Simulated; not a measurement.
# Effective band structure of EuZnGe, part 3 of 3

Wanted: the spectral function A(k,E) of EuZnGe along the parent's path. Spin–orbit coupling is left out of the bands unless a step names it.

DFT, LDA+U, plane-wave PAW, default files, scalar-relativistic (the session's first sound run).

So far. Step 2 (Unfolding onto the small cell): The DOS rests on a finite mesh, so a small value at the Fermi level is uncertain. At the Fermi level the DOS is 1.10 states/eV a cell, and on the broadened curves Eu 5d holds 54 % of the total there.

## Step 4: Other settings: kpoints.mp_grid.shift = [0.5, 0.5, 0.5]

This step: DFT, LDA+U, plane-wave PAW, default files, scalar-relativistic; changed: kpoints.mp_grid.shift = [0.5, 0.5, 0.5].

Some settings are changed to see whether the read-outs move.

input.yaml

```yaml
crystal:
  lattice:
    - [4.2801082499, 0.0, 0.0]
    - [-2.140054125, 3.7066824754, 0.0]
    - [0.0, 0.0, 8.66232078]
  atoms:
    - { symbol: Eu, position: [0.0, 0.0, 0.0], spin: 7.0 }
    - { symbol: Eu, position: [0.0, 0.0, 0.5], spin: 7.0 }
    - { symbol: Ge, position: [0.3333333333, 0.6666666667, 0.75] }
    - { symbol: Ge, position: [0.6666666667, 0.3333333333, 0.25] }
    - { symbol: Zn, position: [0.3333333333, 0.6666666667, 0.25] }
    - { symbol: Zn, position: [0.6666666667, 0.3333333333, 0.75] }
magnetization:
  spin_polarized: true
kpoints:
  mp_grid: { grid: [12, 12, 4], shift: [0.5, 0.5, 0.5] }
scf:
  occupations: { method: fermi_dirac, width: 0.05 }
  n_extra_bands: 10
hamiltonian:
  xc: lda
  pseudopotentials: { kind: paw }
  hubbard: [{ species: Eu, l: f, u_eff: 6 }]
output:
  forces: true
  stress: true
  eigenstates:
    kpoints:
      - [0.0, 0.0, 0.0]
      - [0.125, 0.0, 0.0]
      - [0.25, 0.0, 0.0]
      - [0.375, 0.0, 0.0]
      - [0.5, 0.0, 0.0]
      - [0.4166665, 0.1666665, 0.0]
      - [0.333333, 0.333333, 0.0]
      - [0.24999975, 0.24999975, 0.0]
      - [0.1666665, 0.1666665, 0.0]
      - [0.08333325, 0.08333325, 0.0]
      - [0.0, 0.0, 0.25]
      - [0.0, 0.0, 0.5]
      - [0.0, 0.0, -0.25]
    e_range: [-9.0, 4.0]
    unfold: { supercell_matrix: [[1, 0, 0], [0, 1, 0], [0, 0, 2]] }
```

Run with:

```sh
$ dft run input.yaml --threads 4 --pin off --max-ram 10240MiB --backend cpu --events-out ev --progress --plain --runs-dir out
```

Numbers of over 12 decimals in the logs are rounded to 6 here.

The log of the run:

```text
Warning: crystal.symmetry: narrowed to the stabiliser of the k-point mesh — unitary ops 24 → 8; excluded 16 operations that carry a point of the 12×12×4 mesh (shift [0.5, 0.5, 0.5]) off the mesh (the run samples exactly the mesh kpoints.mp_grid names, as under crystal.symmetry.detect: false, and its converged state has the mesh's symmetry, not the crystal's; ε∞, the Born charges and the force constants of a linear response (`dielectric:` by the response, `phonons.method: dfpt`) are averaged over those of the crystal's operations that the state keeps within a tolerance, where `mesh_tensors`, `unaveraged_element` or `gamma_mean_max_change_ev_ang2` stands beside them; [rest of the remark cut]
[...]
Crystal: 6 atoms, lattice volume = 137.428 Å³
Basis set: ecut = 420 eV, 2663 PW (Γ)
Bands: 61, of which v1, the nominal top of the filled ones, is band 43 counted from 1 (42 counted from 0)
Symmetry: 8 space group operations
k-points: 84 of 576
[...]
SCF iter   1: F=—  HF=-32055.427503 eV  |F-HF|=—  |Δ(HF+E_count)|=         —  Δρ=4.93e-2 (↑4.93e-2 ↓3.13e-2)  dr2=4.22e0  dr2_m=1.03e0  M=14.079 μB ∫|m|=14.239 μB  β_m=0.30  ethr=3.10e-3  ⟨swp⟩=6.1  Hψ=40168  notcnv=0  defer=240
[...]
SCF iter   9: F=—  HF=-32058.192487 eV  |F-HF|=—  |Δ(HF+E_count)|=   6.02e-5  Δρ=1.43e-4 (↑1.43e-4 ↓3.72e-5)  dr2=3.30e-5  dr2_m=5.09e-6  M=14.106 μB ∫|m|=14.334 μB  β_m=0.90  ethr=3.64e-7  ⟨swp⟩=2.2  Hψ=19744  notcnv=0
Bands: 53, of which v1, the nominal top of the filled ones, is band 43 counted from 1 (42 counted from 0)
[...]
SCF iter   7: F=-32058.192510 eV  HF=-32058.192510 eV  |F-HF|=6.14e-9  |Δ(HF+E_count)|=   9.50e-8  Δρ=1.64e-6 (↑1.64e-6 ↓1.10e-6)  dr2=1.10e-8  dr2_m=6.37e-10  M=14.106 μB ∫|m|=14.334 μB  ethr=1.16e-10  ⟨swp⟩=5.9  Hψ=41961  notcnv=0
SCF 1 converged in 7 iterations: F = -32058.192510 eV  dr2 = 1.10e-8
[...]
SCF converged after 16 iterations (9 of them in the search for the orbital order of the open f shells)
Magnetization: 14.1064 μB (50.0532 up, 35.9468 down)
Absolute magnetization: 14.3353 μB (∫|ρ↑−ρ↓|, with the PAW one-centre terms)
[...]
Per-site moments (μB) at R_I (Å): [(6.913814, 1.355374), (6.913814, 1.355374), (-0.033642, 1.019338), (-0.033642, 1.019338), (-0.00061036, 1.019338), (-0.00061036, 1.019338)]
Free energy (F): -32058.192510 eV
[...]
Internal energy: -32058.181543 eV  (E = F + TS)
E sigma→0 (E₀):  -32058.187026 eV
Entropy (-TS):   -0.010968 eV (-1.828 meV/atom)
Fermi energy:    10.308165 eV
[...]
--- Forces (eV/Å), atoms counted from 1 ---
  atom   1  Eu     0.00000000     0.00000000    -0.00000000
  atom   2  Eu     0.00000000     0.00000000    -0.00000000
  atom   3  Ge    -0.00294731     0.00170163    -0.00000000
  atom   4  Ge     0.00294731    -0.00170163     0.00000000
  atom   5  Zn    -0.00397851     0.00229700    -0.00000000
  atom   6  Zn     0.00397851    -0.00229700     0.00000000
  max |Σ_I F_I| component: 5.55e-17 eV/Å
--- Stress (GPa, compression-positive) ---
       -2.831506       0.054837      -0.000000
        0.054837      -2.768186       0.000000
       -0.000000       0.000000      -2.600926
  P = ⅓ Tr σ = -2.7335 GPa (-27.335 kbar)
--- Band table (eV; the first three rows and the last of 168) ---
  k-point 0 ↑: bands = [... 39 lower, 8.4117, 8.4170, 8.4570, 8.4586, 8.4684, 8.4726, 9.4318, 9.7904, ... 6 higher]
  k-point 1 ↑: bands = [... 39 lower, 8.4013, 8.4234, 8.4327, 8.4508, 8.4709, 8.4720, 8.7895, 9.6649, ... 6 higher]
  k-point 2 ↑: bands = [... 39 lower, 8.4048, 8.4240, 8.4451, 8.4496, 8.4548, 8.4604, 8.7780, 9.2613, ... 6 higher]
  k-point 83 ↓: bands = [... 39 lower, 12.1969, 15.0878, 15.5706, 15.7002, 15.9789, 16.0990, 16.3971, 16.4620, ... 6 higher]
Occupation matrices written to <dir>
```

It took 82 s on 4 threads of Arm Neoverse V2, shared host; peak memory 1.4 GiB; 5.1 min of CPU time.

This step gave:

```
free energy             : -32058.1925 eV
energy at zero smearing : -32058.1870 eV
smearing term TS        : 0.01097 eV
Fermi energy            : 10.31 eV
absolute magnetization  : 14.34 μB
site moments            : 6.914, 6.914, -0.03364, -0.03364, -6.10e-4, -6.10e-4 μB
symmetry operations     : 8
pressure                : -2.734 GPa
```

A(k,E), total, spin up over k along the path and E. Zero: Fermi level.

Ten even steps from '_' (0.1 eV⁻¹) to '@' (10.6 eV⁻¹), each cell a mean:
```
..__________..__..__....____--__..________
__....______..____..______::______________
::..__::__..________::__--____..__________
::::::..--______..::::--__________________
..____....________....________....__....::
__..____________::..__..________......::..
**++******######******++****++++##%%@@%%%%
**##****++======**##****++******++**==++++
__________..____________..________________
______________..________________::________
____..______..__..________..__..__________
____________________________..____________
__________________________________________
______..____....______________________....
__________..______________________________
__________________________________________
__________________________________________
________........__________________........
====++++++====++++======++++==++++++++====
------::::::::::------------------::::::::
__________________________________________
________........____________________......
```
Columns: k along the path (Å⁻¹) from 0 to 4.38 (not evenly spaced); rows upwards: E (eV) from -8.7 to 1.20.

Peaks of A(k,E) at the labelled points: for each region the eleven nearest the zero at most, each over 6 % of that point's highest, and the highest may be left out; weight and spread sum the levels within three half widths or 0.3 eV, so near peaks share levels. Peaks of the spectral function, the first 40 of 55 rows:

| point | weight on | E (eV) | A (1/eV) | weight near the peak | rms spread of levels (eV) |
| --- | --- | --- | --- | --- | --- |
| Γ | total | -7.46 | 16.92 | 9.05 | 0.091 |
| Γ | total | -7.32 | 18.95 | 9.919 | 0.126 |
| Γ | total | -1.9 | 15.5 | 6.994 | 0.096 |
| Γ | total | -0.46 | 8.192 | 3.793 | 0.086 |
| Γ | total | -0.32 | 8.74 | 4.726 | 0.131 |
| Γ | total | 0.02 | 5.189 | 2.826 | 0.167 |
| Γ | total | 0.26 | 4.191 | 1.893 | 0.122 |
| Γ | total | 0.72 | 3.933 | 1.141 | 0.083 |
| Γ | total | 1.08 | 4.367 | 2.207 | 0.107 |
| M | total | -7.34 | 24.59 | 7.999 | 0.023 |
| M | total | -6.86 | 5.377 | 2.163 | 0.082 |
| M | total | -6.74 | 5.245 | 2.163 | 0.082 |
| M | total | -5.46 | 3.404 | 1.41 | 0.062 |
| M | total | -5.4 | 3.405 | 1.41 | 0.062 |
| M | total | -1.88 | 14.49 | 6.035 | 0.066 |
| M | total | -0.94 | 3.979 | 1.29 | 0.116 |
| M | total | -0.62 | 4.103 | 1.08 | 0.051 |
| M | total | -0.18 | 5.819 | 1.796 | 0.036 |
| M | total | 0.16 | 5.335 | 1.75 | 0.041 |
| K | total | -7.34 | 24.27 | 8.003 | 0.025 |
| K | total | -6.6 | 6.526 | 1.931 | 0.014 |
| K | total | -5.04 | 4.393 | 2.087 | 0.081 |
| K | total | -4.92 | 4.452 | 2.087 | 0.081 |
| K | total | -3.64 | 3.821 | 1.981 | 0.113 |
| K | total | -3.42 | 3.842 | 1.981 | 0.113 |
| K | total | -1.9 | 19.66 | 6.994 | 0.039 |
| K | total | 0.8 | 6.217 | 3.452 | 0.153 |
| K | total | 1.1 | 5.952 | 1.68 | 0 |
| A | total | -7.46 | 16.91 | 8.95 | 0.09 |
| A | total | -7.32 | 18.79 | 10.08 | 0.133 |
| A | total | -3.94 | 3.607 | 1.98 | 0.135 |
| A | total | -3.66 | 3.624 | 1.98 | 0.135 |
| A | total | -2.02 | 12.69 | 7.006 | 0.1 |
| A | total | -1.86 | 13.13 | 7.006 | 0.1 |
| A | total | 0.68 | 7.076 | 2.922 | 0.14 |
| A | total | 0.98 | 7.219 | 2.154 | 0.084 |
| L | total | -6.86 | 5.21 | 1.837 | 0.081 |
| L | total | -5.46 | 1.561 | 0.59 | 0.062 |
| L | total | -5.4 | 1.557 | 0.59 | 0.062 |
| L | total | -4.64 | 2.985 | 1.557 | 0.12 |

Levels are drawn here with a half width of 0.1 eV, so heights of A(k,E) don't compare between steps with other widths.

The free energy moves by 0.4 meV an atom against the base run.

## Step 5: What came out

| Quantity | Value |
| --- | --- |
| least gap of the main run, on its meshes and path | under 0.05 eV or none |
| weight of the stored levels near the edges (6 eV each way at most) held by levels of under half a state | 3 %, in 2.3 levels a point |
| strongest listed peak within 13 eV of the zero, at 1486.7 eV | 1.9 eV binding, mostly Eu 4f |
| strongest listed peak within 13 eV of the zero, at 21.2 eV | 7.3 eV binding, mostly Zn 3d |
| Eu 4f centre of the filled part | -1.89 eV (7.0 states an atom) |

What this shows: In EuZnGe, 85 % of the unfolded weight of the stored levels near the edges (6 eV each way at most) lies in levels of weight 0.8 or more, which follow one band of the small cell, and 3 % in levels under 0.5 (counting the strongest levels, 40 or so a point); close or degenerate levels can share a band's weight without a visible splitting, and the cell has no clear gap on its mesh. At 21.2 eV the valence spectrum has its highest listed peaks within 10.8 eV at 0.8 eV (Eu 5d), 1.9 eV (mixed, Eu 4f leading) and 7.3 eV (Zn 3d). At 1486.7 eV the valence spectrum has its highest listed peaks within 13 eV at 1.9 eV (Eu 4f) and 7.3 eV (Zn 3d). The shell named is the one with most of the intensity, cross sections included, not always the one with most states there. The state is magnetic, reached from one typed start; no other magnetic start was tried. The structure comes from a computed Materials Project entry, not from a measurement. Band theory can't give the multiplets or the screened and unscreened peaks that open f shells show in photoemission, so the f part is a rough guide. Spin–orbit coupling is left out, which matters for the heavy atoms here. The small cell is a construct: the lattice that results if the sites told apart by the superstructure are taken as alike. No such crystal need exist. Point labels of the unfolded spectra are those of the small cell's ideal zone; band tables of other cells use their own zones, and a strained cell shifts the points a little. In an ordered cell, fractional weights come from the new period, which folds the small cell's bands onto each other and mixes them.

[Logs are printed without paths, hosts, clocks, repeated set-up lines and the standing remarks that a program may print on its own settings, such as how far it seeks lower states.]

[Hosts, paths, dates, database ids (printed as entryN), source tags and the programs' standing remarks are cut or masked in the printed files.]

[Maps of the electrostatic potential energy from the program leave out the sawtooth potential of an applied field or a dipole correction, so their vacuum need not be flat; work functions include it.]
